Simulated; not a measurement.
System: Ga2SO (model structure).

The cell holds 4 atoms: 2 Ga, 1 S and 1 O. Its edges and angles: a = 3.375 Å, b = 3.375 Å, c = 32.229 Å, α = 90.0°, β = 90.0°, γ = 60.0°. The S of the upper face replaced by O in a single layer of GaS. Vacuum lies along c.

```xyz
4
Lattice="3.3755 0.0000 0.0000 1.6877 2.9232 0.0000 0.0000 0.0000 32.2286" Properties=species:S:1:pos:R:3
Ga    3.3755    1.9488   11.6838
Ga    3.3755    1.9488    9.2003
S     1.6877    0.9744    8.0005
O     0.0000    0.0000   12.2501
```

Method: DFT, PBE, plane-wave PAW, default files, scalar-relativistic, independent-particle optical response without local fields. Settings: response mesh 18×18×1, line width 0.1 eV, scissors 1.5 eV, cutoff 420 eV, fixed occupations, geometry relaxed. Values taken over the cell's volume include its vacuum. Excitons and phonon-assisted transitions are missing, and so are local fields.

Q: Predict the absorbance of the free sheet against photon energy.

Light drives vertical transitions, so the absorption sets in only above the least direct gap, 2.88 eV, apart from the broadening. Distinct peaks of the absorbance of the free sheet, E ∥ x or y stand at 5.70 and 7.70 eV; the one at 7.7 eV is strongest. It passes 3 % of its top at 3.8 eV.

The absorbance of the free sheet, E ∥ x or y has structure finer than the step of the table below, so its rows give means over 0.5 eV, whole bins alone (the curve runs from 0 to 10 eV). Peaks (eV: height): 5.70: 18.1, 7.70: 29.8.

Table of absorbance of the free sheet, E ∥ x or y by photon energy; means over each step:

| photon energy (eV) | absorbance of the free sheet, E ∥ x or y (%) |
| --- | --- |
| 2.5 | 0.00269 |
| 3.0 | 0.608 |
| 3.5 | 0.398 |
| 4.0 | 2.52 |
| 4.5 | 4.42 |
| 5.0 | 8.24 |
| 5.5 | 11.7 |
| 6.0 | 9.17 |
| 6.5 | 12.7 |
| 7.0 | 22.2 |
| 7.5 | 26.7 |
| 8.0 | 21.3 |
| 8.5 | 19.8 |
| 9.0 | 17.4 |
| 9.5 | 13.8 |

The run (SCF and optical response, PBE, Ga2SO, 4 atoms, k-mesh 9×9×1, cutoff 420 eV, dense mesh 18×18×1) took 32 s on 4 threads of AMD EPYC 7R13 (Zen 3), shared host.

[Logs are printed without paths, hosts, clocks, repeated set-up lines and the standing remarks that a program may print on its own settings, such as how far it seeks lower states.]

[Hosts, paths, dates, database ids (printed as entryN), source tags and the programs' standing remarks are cut or masked in the printed files.]
